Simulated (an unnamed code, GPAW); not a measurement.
# From spin parameters to the magnetic ion

A 3d ion replaces Ti in TiO2, and the cell's charge is -1. A calculation (PBE+U, spin-orbit coupling in second variation, the unnamed code) gives:

| Quantity | Value |
| --- | --- |
| S | 5/2 |
| g | 2.0103, 2.0106, 2.0110 |
| D | +0.662 cm⁻¹ (+19.8 GHz) |
| E | +0.0653 cm⁻¹ (+1.96 GHz) |
| moment in its sphere | 3.90 μB |

Q: Name the magnetic ion and its oxidation state.

The centre is Fe³⁺ on a Ti site. The spin sits on Fe, with 6 O at 2.01 Å round it. The site and the cell's charge make the ion 3+. The high-spin ion of that charge with S = 5/2 in this row is Fe³⁺ high-spin d⁵. Low-spin ions are left aside. The shift from the free-electron value is small, as for a half-filled shell without orbital momentum.

Wall times in the study that this comes from, which may hold more runs than are used here (charge -1), on shared hosts:

| program | run | level | formula | atoms | k-mesh | cutoff | hardware | runs | wall time |
| --- | --- | --- | --- | --- | --- | --- | --- | --- | --- |
| unnamed code | relaxation of atoms and fields at the nuclei | PBE+U, spin-polarised | Ti7FeO16 | 24 | 2×2×2 | 420 eV | 8 threads of Arm Neoverse V2 | 1 | 11 s |
| unnamed code | SCF, magnetic anisotropy and fields at the nuclei | PBE+U, spin-polarised | Ti7FeO16 | 24 | 3×3×3 | 350 eV to 1380 eV | 8 threads of Arm Neoverse V2 | 7 | 60 to 82 s each |
| unnamed code | relaxation of atoms and fields at the nuclei | PBE+U, spin-polarised | Ti3FeO8 | 12 | 2×2×2 | 420 eV | 8 threads of Arm Neoverse V2 | 1 | 5.1 s |
| unnamed code | SCF, magnetic anisotropy and fields at the nuclei | PBE+U, spin-polarised | Ti3FeO8 | 12 | 3×3×2 | 420 eV | 8 threads of Arm Neoverse V2 | 1 | 27 s |
| unnamed code | SCF, magnetic anisotropy and fields at the nuclei | PBE, spin-polarised | Ti7FeO16 | 24 | 3×3×3 | 420 eV | 8 threads of Arm Neoverse V2 | 1 | 63 s |
| unnamed code | SCF, magnetic anisotropy and fields at the nuclei | LDA, spin-polarised | Ti7FeO16 | 24 | 3×3×3 | 420 eV | 8 threads of Arm Neoverse V2 | 1 | 32 s |
| unnamed code | SCF, magnetic anisotropy and fields at the nuclei | r2SCAN, spin-polarised | Ti7FeO16 | 24 | 3×3×3 | 500 eV | 8 threads of Arm Neoverse V2 | 1 | 40 s |
| unnamed code | SCF, magnetic anisotropy and fields at the nuclei (altered settings) | PBE+U, spin-polarised | Ti7FeO16 | 24 | 3×3×3 | 420 eV | 8 threads of Arm Neoverse V2 | 1 | 64 s |
| unnamed code | SCF, magnetic anisotropy and fields at the nuclei | PBEsol+U, spin-polarised | Ti7FeO16 | 24 | 3×3×3 | 420 eV | 8 threads of Arm Neoverse V2 | 1 | 63 s |
| unnamed code | SCF and fields at the nuclei | HSE06, spin-polarised | Ti7FeO16 | 24 | 2×2×2 | 420 eV | 8 threads of Arm Neoverse V2 | 1 | 78 s |

[Hosts, paths, dates, database ids (printed as entryN), source tags and the programs' standing remarks are cut or masked in the printed files.]
